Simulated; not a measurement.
## HfC (Fm-3m): in-plane stress against strain, fitted and tested on a withheld row

The database entry behind the starting cell differs from later determinations by our own check (about 0.2 % long), so it need not match the best structure at ambient conditions.

System: HfC (Fm-3m), 1 C and 1 Hf in the cell. From the study “HfC (Fm-3m): modes against biaxial strain in the (111) plane”.

Method: DFT PBEsol, scalar-relativistic, plane waves, PAW; PAW set soft_1. Settings shared by all rows: cutoff 420 eV, 16×16×16 k-mesh. Spin-orbit coupling is left out, which can matter for the heavy elements here. The PAW files were made for PBE; the program adapts parts of them to the functional of the run, but their partial waves stay those of PBE, an approximation that was not tested in this session. Only the zone centre was solved, so an instability at another wavevector cannot show here.

Stress is positive in compression; energies are extrapolated to zero smearing, and E0 is that at rest; the edges not held and the atoms are relaxed in each cell; all runs use 16×16×16 k points and Methfessel-Paxton smearing of 0.2 eV.

The table, with one value held back:

```tsv
strain (%)	in-plane stress (GPa)
-4	24.81
-3	?
-2	11.51
-1	5.54
0	0.00
1	-5.15
2	-9.97
3	-14.50
4	-18.75
```

**Question.** Choose a law, fit it, and give the withheld in-plane stress (strain = -3 %).

**Law.** Hooke's law makes the stress proportional to the strain at first, and higher-order elasticity bends the line, so a cubic is fitted; stress is positive in compression. In symbols, σ = c0 + c1 x + c2 x² + c3 x³, x in %, with in-plane stress in GPa.

**Fit.** Least squares on 8 rows gives c0 = 0.0069629, c1 = -5.344, c2 = 0.18897 and c3 = -0.0063264.

```tsv
strain (%)	computed	fit	computed − fit
-4	24.81	24.811	-0.001
-2	11.51	11.501	0.009
-1	5.54	5.546	-0.006
0	0.00	0.007	-0.007
1	-5.15	-5.154	0.004
2	-9.97	-9.976	0.006
3	-14.50	-14.495	-0.005
4	-18.75	-18.750	0.000
```

The slope at zero strain gives a biaxial modulus of −100 c1 = 534 GPa in the (111) plane.

**Prediction.** At strain = -3 % the law predicts 17.911 GPa. The computed value is 17.93 GPa, 0.019 above the prediction (0.1 % of it). The row lies between fitted rows, so this is an interpolation. The miss is 3.6 times the rms residual of the fit, 0.005.

Wall times in the study that this comes from, which may hold more runs than are used here (PBEsol, HfC, 2 atoms, k-mesh 16×16×16, cutoff 420 eV), all on 4 threads of Intel Xeon at 2.50GHz (Skylake/Cascade Lake), shared host:

| run | runs | wall time |
| --- | --- | --- |
| cell relaxation | 10 | 16 to 57 s each |
| DFPT phonons | 9 | 41 s to 1.7 min each |

[Logs are printed without paths, hosts, clocks, repeated set-up lines and the standing remarks that a program may print on its own settings, such as how far it seeks lower states.]

[Hosts, paths, dates, database ids (printed as entryN), source tags and the programs' standing remarks are cut or masked in the printed files.]
